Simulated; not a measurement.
# Collinear magnetic orders of BaFe2S4

Aim: find out whether BaFe2S4 carries moments, and which collinear order costs least.

Method: PBEsol with U = 4.5 eV on Fe d; plane-wave spin-polarised DFT, collinear, default PAW files, self-consistent single point.

Report form: the programs' logs are mostly left out.

## 1. The starting structure

It takes space group I4/m (No. 87, tetragonal). The conventional cell has a = 7.651 Å, b = 7.651 Å, c = 5.086 Å, α = 90.00°, β = 90.00°, γ = 90.00°. Nearest to Ba lie 12 S at 3.30 to 3.57 Å. Nearest to Fe lie 4 S at 2.14 Å. Nearest to S lie 2 Fe at 2.14 Å and 3 Ba at 3.30 to 3.57 Å. Farther neighbours and most contacts between anions are not listed.

## 2. Start 1: ferro ++

A self-consistent run from these starting moments shows which magnetic state they lead to.

All moments start parallel, the simplest order.

Contents of input.yaml:

```yaml
crystal:
  lattice:
    - [-3.825469, 3.825469, 2.542929]
    - [3.825469, -3.825469, 2.542929]
    - [3.825469, 3.825469, -2.542929]
  atoms:
    - { symbol: Ba, position: [0.0, 0.0, 0.0] }
    - { symbol: Fe, position: [0.25, 0.75, 0.5], spin: 4.0 }
    - { symbol: Fe, position: [0.75, 0.25, 0.5], spin: 4.0 }
    - { symbol: S, position: [0.613964, 0.806698, 0.420662] }
    - { symbol: S, position: [0.806698, 0.386036, 0.192734] }
    - { symbol: S, position: [0.193302, 0.613964, 0.807266] }
    - { symbol: S, position: [0.386036, 0.193302, 0.579338] }
magnetization:
  spin_polarized: true
kpoints:
  mp_grid: { grid: [6, 6, 6] }
hamiltonian:
  xc: pbesol
  hubbard:
    sites: [{ species: Fe, l: d, u_eff: 4.5 }]
    projectors: ortho-atomic
scf:
  occupations: { method: fermi_dirac, width: 0.02 }
checkpoint:
  write: ground.run
  compress: false
  write_wavefunctions: false
  write_every: 100000
```

Started as:

```bash
> dft run input.yaml --threads 4 --pin off --max-ram 8192MiB --backend cpu --events-out ev --progress --plain --runs-dir out
```

The job ended after 15 s (4 threads of Arm Neoverse V2, shared host; peak memory 0.81 GiB; 57 s of CPU time).

Site moment by atom:

| atom | site moment (μB) |
| --- | --- |
| Ba1 | 0.03 |
| Fe2 | 2.64 |
| Fe3 | 2.64 |
| S4 | -0.01 |
| S5 | -0.01 |
| S6 | -0.01 |
| S7 | -0.01 |

The run ends ferromagnetic, with moments up to 2.64 μB.

## 3. Run 2 (antiferro +−)

Opposed moments come next; the k mesh has the same density, so that energies compare.

The shells start from the occupation matrices of the lowest run so far, in the hope that the orders share one orbital state.

Contents of input.yaml:

```yaml
crystal:
  lattice:
    - [-3.825469, 3.825469, 2.542929]
    - [3.825469, -3.825469, 2.542929]
    - [3.825469, 3.825469, -2.542929]
  atoms:
    - { symbol: Ba, position: [0.0, 0.0, 0.0] }
    - { symbol: Fe, position: [0.25, 0.75, 0.5], spin: 4.0 }
    - { symbol: Fe, position: [0.75, 0.25, 0.5], spin: -4.0 }
    - { symbol: S, position: [0.613964, 0.806698, 0.420662] }
    - { symbol: S, position: [0.806698, 0.386036, 0.192734] }
    - { symbol: S, position: [0.193302, 0.613964, 0.807266] }
    - { symbol: S, position: [0.386036, 0.193302, 0.579338] }
magnetization:
  spin_polarized: true
kpoints:
  mp_grid: { grid: [6, 6, 6] }
hamiltonian:
  xc: pbesol
  hubbard:
    occupation_matrices:
      a1_more:
        matrix:
          - [0.9736, 0.0, 0.0, 0.0, 0.0]
          - [0.0, 0.945, 0.0, 0.0, 0.0]
          - [0.0, 0.0, 0.945, 0.0, 0.0]
          - [0.0, 0.0, 0.0, 0.9676, 0.0415]
          - [0.0, 0.0, 0.0, 0.0415, 0.9184]
      a1_less:
        matrix:
          - [0.6492, 0.0, 0.0, 0.0, 0.0]
          - [0.0, 0.2527, 0.0, 0.0, 0.0]
          - [0.0, 0.0, 0.2527, 0.0, 0.0]
          - [0.0, 0.0, 0.0, 0.2527, -0.2576]
          - [0.0, 0.0, 0.0, -0.2576, 0.5791]
      a2_more:
        matrix:
          - [0.9736, 0.0, 0.0, 0.0, 0.0]
          - [0.0, 0.945, 0.0, 0.0, 0.0]
          - [0.0, 0.0, 0.945, 0.0, 0.0]
          - [0.0, 0.0, 0.0, 0.9676, 0.0415]
          - [0.0, 0.0, 0.0, 0.0415, 0.9184]
      a2_less:
        matrix:
          - [0.6492, 0.0, 0.0, 0.0, 0.0]
          - [0.0, 0.2527, 0.0, 0.0, 0.0]
          - [0.0, 0.0, 0.2527, 0.0, 0.0]
          - [0.0, 0.0, 0.0, 0.2527, -0.2576]
          - [0.0, 0.0, 0.0, -0.2576, 0.5791]
    sites:
      - { site: 1, l: d, u_eff: 4.5, starting_ns: [{ spin: up, occupation_matrix: a1_more }, { spin: down, occupation_matrix: a1_less }] }
      - { site: 2, l: d, u_eff: 4.5, starting_ns: [{ spin: up, occupation_matrix: a2_less }, { spin: down, occupation_matrix: a2_more }] }
    projectors: ortho-atomic
scf:
  occupations: { method: fermi_dirac, width: 0.02 }
  lower_state_search: "off"
checkpoint:
  write: ground.run
  compress: false
  write_wavefunctions: false
  write_every: 100000
```

The job ended after 21 s (4 threads; peak memory 0.76 GiB; 83 s of CPU time).

Site moment by atom:

| atom | site moment (μB) |
| --- | --- |
| Ba1 | 0.00 |
| Fe2 | 2.97 |
| Fe3 | -2.97 |
| S4 | 0.00 |
| S5 | 0.00 |
| S6 | 0.00 |
| S7 | 0.00 |

The run ends antiferromagnetic, with moments up to 2.97 μB, 113 meV an atom below the first run in free energy.

## 4. Run 3 (antiferro q=(1/2,1/2,1/2) +−−+)

Wavevectors q are in fractions of the reciprocal vectors of the first cell as typed.

To compare like with like, the orbital state of the lowest run so far is carried over.

This order needs a doubled cell of 14 atoms.

Contents of input.yaml:

```yaml
crystal:
  lattice:
    - [-7.650938, 7.650938, 5.085858]
    - [0.0, 0.0, 5.085858]
    - [0.0, 7.650938, 0.0]
  atoms:
    - { symbol: Ba, position: [0.0, 0.0, 0.0] }
    - { symbol: Ba, position: [0.5, 0.0, 0.0] }
    - { symbol: Fe, position: [0.5, 0.75, 0.5], spin: 4.0 }
    - { symbol: Fe, position: [0.0, 0.75, 0.5], spin: -4.0 }
    - { symbol: Fe, position: [0.0, 0.25, 0.5], spin: -4.0 }
    - { symbol: Fe, position: [0.5, 0.25, 0.5], spin: 4.0 }
    - { symbol: S, position: [0.693302, 0.806698, 0.420662] }
    - { symbol: S, position: [0.193302, 0.806698, 0.420662] }
    - { symbol: S, position: [0.113964, 0.386036, 0.192734] }
    - { symbol: S, position: [0.613964, 0.386036, 0.192734] }
    - { symbol: S, position: [0.386036, 0.613964, 0.807266] }
    - { symbol: S, position: [0.886036, 0.613964, 0.807266] }
    - { symbol: S, position: [0.806698, 0.193302, 0.579338] }
    - { symbol: S, position: [0.306698, 0.193302, 0.579338] }
magnetization:
  spin_polarized: true
kpoints:
  mp_grid: { grid: [3, 6, 6] }
hamiltonian:
  xc: pbesol
  hubbard:
    occupation_matrices:
      a1_more:
        matrix:
          - [0.9629, 0.0, 0.0, 0.0, 0.0]
          - [0.0, 0.9737, 0.0, 0.0, 0.0]
          - [0.0, 0.0, 0.9737, 0.0, 0.0]
          - [0.0, 0.0, 0.0, 0.9837, 0.0163]
          - [0.0, 0.0, 0.0, 0.0163, 0.9632]
      a1_less:
        matrix:
          - [0.2498, 0.0, 0.0, 0.0, 0.0]
          - [0.0, 0.4445, 0.0, 0.0, 0.0]
          - [0.0, 0.0, 0.4445, 0.0, 0.0]
          - [0.0, 0.0, 0.0, 0.2506, -0.1598]
          - [0.0, 0.0, 0.0, -0.1598, 0.4085]
      a2_more:
        matrix:
          - [0.9629, 0.0, 0.0, 0.0, 0.0]
          - [0.0, 0.9737, 0.0, 0.0, 0.0]
          - [0.0, 0.0, 0.9737, 0.0, 0.0]
          - [0.0, 0.0, 0.0, 0.9837, 0.0163]
          - [0.0, 0.0, 0.0, 0.0163, 0.9632]
      a2_less:
        matrix:
          - [0.2498, 0.0, 0.0, 0.0, 0.0]
          - [0.0, 0.4445, 0.0, 0.0, 0.0]
          - [0.0, 0.0, 0.4445, 0.0, 0.0]
          - [0.0, 0.0, 0.0, 0.2507, -0.1598]
          - [0.0, 0.0, 0.0, -0.1598, 0.4086]
    sites:
      - { site: 2, l: d, u_eff: 4.5, starting_ns: [{ spin: up, occupation_matrix: a1_more }, { spin: down, occupation_matrix: a1_less }] }
      - { site: 3, l: d, u_eff: 4.5, starting_ns: [{ spin: up, occupation_matrix: a1_less }, { spin: down, occupation_matrix: a1_more }] }
      - { site: 4, l: d, u_eff: 4.5, starting_ns: [{ spin: up, occupation_matrix: a2_less }, { spin: down, occupation_matrix: a2_more }] }
      - { site: 5, l: d, u_eff: 4.5, starting_ns: [{ spin: up, occupation_matrix: a2_more }, { spin: down, occupation_matrix: a2_less }] }
    projectors: ortho-atomic
scf:
  occupations: { method: fermi_dirac, width: 0.02 }
  lower_state_search: "off"
checkpoint:
  write: ground.run
  compress: false
  write_wavefunctions: false
  write_every: 100000
```

Wall time 29 s (4 threads); peak memory 1.4 GiB.

Site moment by atom:

| atom | site moment (μB) |
| --- | --- |
| Ba1 | 0.00 |
| Ba2 | 0.00 |
| Fe3 | 2.58 |
| Fe4 | -2.58 |
| Fe5 | -2.58 |
| Fe6 | 2.58 |
| S7 | 0.01 |
| S8 | -0.01 |
| S9 | -0.01 |
| S10 | 0.01 |
| S11 | 0.01 |
| S12 | -0.01 |
| S13 | -0.01 |
| S14 | 0.01 |

The program warns that the typed orbital occupations were not kept in this run.

The run ends antiferromagnetic, with moments up to 2.58 μB, 25.5 meV an atom above the first run in free energy.

## 5. Run 4 (antiferro q=(0,0,1/2) +−−+)

To compare like with like, the orbital state of the lowest run so far is carried over.

The cell is doubled to 14 atoms to hold this order.

This run holds the same structure in another cell (a 11.956 → 5.978 Å, b 5.086 → 5.978 Å, c 7.651 → 11.956 Å, α 90.0 → 100.4°, β 50.2 → 100.4°, γ 64.8 → 129.6°).

input.yaml, the sections that differ from step 4:

```yaml
crystal:
  lattice:
    - [-3.825469, 3.825469, 2.542929]
    - [3.825469, -3.825469, 2.542929]
    - [7.650938, 7.650938, -5.085858]
  atoms:
    - { symbol: Ba, position: [0.0, 0.0, 0.0] }
    - { symbol: Ba, position: [0.0, 0.0, 0.5] }
    - { symbol: Fe, position: [0.25, 0.75, 0.25], spin: 4.0 }
    - { symbol: Fe, position: [0.25, 0.75, 0.75], spin: -4.0 }
    - { symbol: Fe, position: [0.75, 0.25, 0.25], spin: -4.0 }
    - { symbol: Fe, position: [0.75, 0.25, 0.75], spin: 4.0 }
    - { symbol: S, position: [0.613964, 0.806698, 0.210331] }
    - { symbol: S, position: [0.613964, 0.806698, 0.710331] }
    - { symbol: S, position: [0.806698, 0.386036, 0.096367] }
    - { symbol: S, position: [0.806698, 0.386036, 0.596367] }
    - { symbol: S, position: [0.193302, 0.613964, 0.403633] }
    - { symbol: S, position: [0.193302, 0.613964, 0.903633] }
    - { symbol: S, position: [0.386036, 0.193302, 0.289669] }
    - { symbol: S, position: [0.386036, 0.193302, 0.789669] }
kpoints:
  mp_grid: { grid: [6, 6, 3] }
# magnetization, hamiltonian, scf, checkpoint: as in step 4
```

Run time: 39 s. Hardware: 4 threads; peak memory 1.7 GiB.

The run ends antiferromagnetic, with moments up to 2.97 μB, 111 meV an atom below the first run in free energy.

## 6. Order 5, typed as antiferro q=(0,1/2,0) +−+−

To compare like with like, the orbital state of the lowest run so far is carried over.

The cell is doubled to 14 atoms to hold this order.

This run holds the same structure in another cell (b 5.978 → 11.956 Å, c 11.956 → 5.978 Å).

Contents of input.yaml:

```yaml
crystal:
  lattice:
    - [-3.825469, 3.825469, 2.542929]
    - [7.650938, -7.650938, 5.085858]
    - [3.825469, 3.825469, -2.542929]
  atoms:
    - { symbol: Ba, position: [0.0, 0.0, 0.0] }
    - { symbol: Ba, position: [0.0, 0.5, 0.0] }
    - { symbol: Fe, position: [0.25, 0.375, 0.5], spin: 4.0 }
    - { symbol: Fe, position: [0.25, 0.875, 0.5], spin: -4.0 }
    - { symbol: Fe, position: [0.75, 0.125, 0.5], spin: 4.0 }
    - { symbol: Fe, position: [0.75, 0.625, 0.5], spin: -4.0 }
    - { symbol: S, position: [0.613964, 0.403349, 0.420662] }
    - { symbol: S, position: [0.613964, 0.903349, 0.420662] }
    - { symbol: S, position: [0.806698, 0.193018, 0.192734] }
    - { symbol: S, position: [0.806698, 0.693018, 0.192734] }
    - { symbol: S, position: [0.193302, 0.306982, 0.807266] }
    - { symbol: S, position: [0.193302, 0.806982, 0.807266] }
    - { symbol: S, position: [0.386036, 0.096651, 0.579338] }
    - { symbol: S, position: [0.386036, 0.596651, 0.579338] }
magnetization:
  spin_polarized: true
kpoints:
  mp_grid: { grid: [6, 3, 6] }
hamiltonian:
  xc: pbesol
  hubbard:
    occupation_matrices:
      a1_more:
        matrix:
          - [0.9629, 0.0, 0.0, 0.0, 0.0]
          - [0.0, 0.9737, 0.0, 0.0, 0.0]
          - [0.0, 0.0, 0.9737, 0.0, 0.0]
          - [0.0, 0.0, 0.0, 0.9837, 0.0163]
          - [0.0, 0.0, 0.0, 0.0163, 0.9632]
      a1_less:
        matrix:
          - [0.2498, 0.0, 0.0, 0.0, 0.0]
          - [0.0, 0.4445, 0.0, 0.0, 0.0]
          - [0.0, 0.0, 0.4445, 0.0, 0.0]
          - [0.0, 0.0, 0.0, 0.2506, -0.1598]
          - [0.0, 0.0, 0.0, -0.1598, 0.4085]
      a2_more:
        matrix:
          - [0.9629, 0.0, 0.0, 0.0, 0.0]
          - [0.0, 0.9737, 0.0, 0.0, 0.0]
          - [0.0, 0.0, 0.9737, 0.0, 0.0]
          - [0.0, 0.0, 0.0, 0.9837, 0.0163]
          - [0.0, 0.0, 0.0, 0.0163, 0.9632]
      a2_less:
        matrix:
          - [0.2498, 0.0, 0.0, 0.0, 0.0]
          - [0.0, 0.4445, 0.0, 0.0, 0.0]
          - [0.0, 0.0, 0.4445, 0.0, 0.0]
          - [0.0, 0.0, 0.0, 0.2507, -0.1598]
          - [0.0, 0.0, 0.0, -0.1598, 0.4086]
    sites:
      - { site: 2, l: d, u_eff: 4.5, starting_ns: [{ spin: up, occupation_matrix: a1_more }, { spin: down, occupation_matrix: a1_less }] }
      - { site: 3, l: d, u_eff: 4.5, starting_ns: [{ spin: up, occupation_matrix: a1_less }, { spin: down, occupation_matrix: a1_more }] }
      - { site: 4, l: d, u_eff: 4.5, starting_ns: [{ spin: up, occupation_matrix: a2_more }, { spin: down, occupation_matrix: a2_less }] }
      - { site: 5, l: d, u_eff: 4.5, starting_ns: [{ spin: up, occupation_matrix: a2_less }, { spin: down, occupation_matrix: a2_more }] }
    projectors: ortho-atomic
scf:
  occupations: { method: fermi_dirac, width: 0.02 }
  lower_state_search: "off"
checkpoint:
  write: ground.run
  compress: false
  write_wavefunctions: false
  write_every: 100000
```

Run time: 73 s. Hardware: 4 threads; peak memory 2.4 GiB; 4.8 min of CPU time.

The run ends antiferromagnetic, with moments up to 2.81 μB, 31.8 meV an atom below the first run in free energy.

## 7. Start 6: antiferro q=(1/2,1/2,1/2) +−+−

The shells start from the occupation matrices of the lowest run so far, in the hope that the orders share one orbital state.

This order needs a doubled cell of 14 atoms.

input.yaml, the sections that differ from step 6:

```yaml
crystal:
  lattice:
    - [-7.650938, 7.650938, 5.085858]
    - [0.0, 0.0, 5.085858]
    - [0.0, 7.650938, 0.0]
  atoms:
    - { symbol: Ba, position: [0.0, 0.0, 0.0] }
    - { symbol: Ba, position: [0.5, 0.0, 0.0] }
    - { symbol: Fe, position: [0.5, 0.75, 0.5], spin: 4.0 }
    - { symbol: Fe, position: [0.0, 0.75, 0.5], spin: -4.0 }
    - { symbol: Fe, position: [0.0, 0.25, 0.5], spin: 4.0 }
    - { symbol: Fe, position: [0.5, 0.25, 0.5], spin: -4.0 }
    - { symbol: S, position: [0.693302, 0.806698, 0.420662] }
    - { symbol: S, position: [0.193302, 0.806698, 0.420662] }
    - { symbol: S, position: [0.113964, 0.386036, 0.192734] }
    - { symbol: S, position: [0.613964, 0.386036, 0.192734] }
    - { symbol: S, position: [0.386036, 0.613964, 0.807266] }
    - { symbol: S, position: [0.886036, 0.613964, 0.807266] }
    - { symbol: S, position: [0.806698, 0.193302, 0.579338] }
    - { symbol: S, position: [0.306698, 0.193302, 0.579338] }
kpoints:
  mp_grid: { grid: [3, 6, 6] }
# magnetization, hamiltonian, scf, checkpoint: as in step 6
```

Elapsed: 28 s, on 4 threads; peak memory 1.4 GiB.

The run ends antiferromagnetic, with moments up to 2.97 μB, 108 meV an atom below the first run in free energy.

## 8. Order 7, typed as ferro ++

The same order again, its shells started from the orbital state of the lowest run.

Contents of input.yaml:

```yaml
crystal:
  lattice:
    - [-3.825469, 3.825469, 2.542929]
    - [3.825469, -3.825469, 2.542929]
    - [3.825469, 3.825469, -2.542929]
  atoms:
    - { symbol: Ba, position: [0.0, 0.0, 0.0] }
    - { symbol: Fe, position: [0.25, 0.75, 0.5], spin: 4.0 }
    - { symbol: Fe, position: [0.75, 0.25, 0.5], spin: 4.0 }
    - { symbol: S, position: [0.613964, 0.806698, 0.420662] }
    - { symbol: S, position: [0.806698, 0.386036, 0.192734] }
    - { symbol: S, position: [0.193302, 0.613964, 0.807266] }
    - { symbol: S, position: [0.386036, 0.193302, 0.579338] }
magnetization:
  spin_polarized: true
kpoints:
  mp_grid: { grid: [6, 6, 6] }
hamiltonian:
  xc: pbesol
  hubbard:
    occupation_matrices:
      a1_more:
        matrix:
          - [0.9629, 0.0, 0.0, 0.0, 0.0]
          - [0.0, 0.9737, 0.0, 0.0, 0.0]
          - [0.0, 0.0, 0.9737, 0.0, 0.0]
          - [0.0, 0.0, 0.0, 0.9837, 0.0163]
          - [0.0, 0.0, 0.0, 0.0163, 0.9632]
      a1_less:
        matrix:
          - [0.2498, 0.0, 0.0, 0.0, 0.0]
          - [0.0, 0.4445, 0.0, 0.0, 0.0]
          - [0.0, 0.0, 0.4445, 0.0, 0.0]
          - [0.0, 0.0, 0.0, 0.2506, -0.1598]
          - [0.0, 0.0, 0.0, -0.1598, 0.4085]
      a2_more:
        matrix:
          - [0.9629, 0.0, 0.0, 0.0, 0.0]
          - [0.0, 0.9737, 0.0, 0.0, 0.0]
          - [0.0, 0.0, 0.9737, 0.0, 0.0]
          - [0.0, 0.0, 0.0, 0.9837, 0.0163]
          - [0.0, 0.0, 0.0, 0.0163, 0.9632]
      a2_less:
        matrix:
          - [0.2498, 0.0, 0.0, 0.0, 0.0]
          - [0.0, 0.4445, 0.0, 0.0, 0.0]
          - [0.0, 0.0, 0.4445, 0.0, 0.0]
          - [0.0, 0.0, 0.0, 0.2507, -0.1598]
          - [0.0, 0.0, 0.0, -0.1598, 0.4086]
    sites:
      - { site: 1, l: d, u_eff: 4.5, starting_ns: [{ spin: up, occupation_matrix: a1_more }, { spin: down, occupation_matrix: a1_less }] }
      - { site: 2, l: d, u_eff: 4.5, starting_ns: [{ spin: up, occupation_matrix: a2_more }, { spin: down, occupation_matrix: a2_less }] }
    projectors: ortho-atomic
scf:
  occupations: { method: fermi_dirac, width: 0.02 }
  lower_state_search: "off"
checkpoint:
  write: ground.run
  compress: false
  write_wavefunctions: false
  write_every: 100000
```

The job ended after 25 s (4 threads; peak memory 0.74 GiB).

The program warns that the typed orbital occupations were not kept in this run.

The run ends ferromagnetic, with moments up to 2.64 μB.

It ends on the same state as the earlier run of this order.

## 9. Ranking

Lowest of the starts tried; no proof of the ground state. Ranking, by row:

| typed order | final state | order kept | energy over the lowest (meV an atom) | energy (meV a magnetic atom) | largest moment (μB) | net moment (μB a cell) | atoms |
| --- | --- | --- | --- | --- | --- | --- | --- |
| antiferro +- | antiferromagnetic | yes | 0 | 0 | 2.966 | 0 | 7 |
| antiferro q=(0,0,1/2) +--+ | antiferromagnetic | yes | 2.525 | 8.837 | 2.967 | 0 | 14 |
| antiferro q=(1/2,1/2,1/2) +-+- | antiferromagnetic | yes | 4.881 | 17.08 | 2.969 | 0 | 14 |
| antiferro q=(0,1/2,0) +-+- | antiferromagnetic | yes | 81.35 | 284.7 | 2.809 | 0 | 14 |
| ferro ++ | ferromagnetic | yes | 113.1 | 396 | 2.637 | 6 | 7 |
| antiferro q=(1/2,1/2,1/2) +--+ | antiferromagnetic | yes | 138.6 | 485.2 | 2.579 | 0 | 14 |

## 10. Against a Heisenberg model

Couplings from a run on the lowest state (constrained moments), for some of the shells:

| pair | distance (Å) | mean J (meV) | range within the shell (meV) |
| --- | --- | --- | --- |
| Fe–Fe | 2.54 | -161 | 0 |
| Fe–Fe | 5.09 | -15.5 | 0 |
| Fe–Fe | 5.41 | 0.00726 | 0 |
| Fe–Fe | 5.98 | 0.449 | 0 |
| Fe–Fe | 7.43 | -0.373 | 1.1 |
| Fe–Fe | 7.63 | -0.825 | 0 |
| Fe–Fe | 7.65 | -0.0496 | 0 |
| Fe–Fe | 8.06 | -0.00600 | 0.040 |

With E = −Σ J e·e over ordered pairs, summed pair by pair out to 11.52 Å, the orders cost (meV a magnetic atom):

| typed order | self-consistent | from the couplings |
| --- | --- | --- |
| antiferro +- | 0.0 | 0.0 |
| antiferro q=(0,0,1/2) +--+ | 8.8 | 8.4 |
| antiferro q=(1/2,1/2,1/2) +-+- | 17.1 | 17.0 |
| antiferro q=(0,1/2,0) +-+- | 284.7 | 270.2 |
| ferro ++ | 396.0 | 653.7 |
| antiferro q=(1/2,1/2,1/2) +--+ | 485.2 | 659.6 |

## 11. Outcome

| Item | Value |
| --- | --- |
| lowest state found | antiferromagnetic (typed antiferro +−) |
| largest site moment in that state | 2.97 μB |
| net moment a cell in that state | 0 μB |
| next state | antiferromagnetic, 8.84 meV a magnetic atom higher |

**Reading.** Of the runs that finished, the antiferromagnetic state from the start «antiferro +−» lies lowest, with moments up to 2.97 μB, 8.8 meV a magnetic atom below the next, another antiferromagnetic state. Some runs did not keep the orbital occupations they were started from; how far that moves their energies was not tested. The couplings rank the orders as the self-consistent runs do; the largest miss is 258 meV, on an order at 396 meV.

Caveats: Only free energies at a smearing of 0.02 eV are compared; with states at the Fermi level the differences shift at zero width. Only the starts of this study were tried, which is no proof of the ground state: further patterns and wavevectors are not in the ranking. The cell is a computed entry of a database, at its computed volume; whether it is the phase that this substance takes at low temperature was not checked, so the results belong to this structure alone. The program's own search for lower states was off in the run that this rests on.

[Logs and program files are shortened in this print: banners, set-up blocks, solver, clock and traceback lines can be left out without a mark of their own.]

[Logs are printed without paths, hosts, clocks, repeated set-up lines and the standing remarks that a program may print on its own settings, such as how far it seeks lower states.]

[Hosts, paths, dates, database ids (printed as entryN), source tags and the programs' standing remarks are cut or masked in the printed files.]

[Where a cell is said to come from a database of computed structures, the database is the Materials Project.]
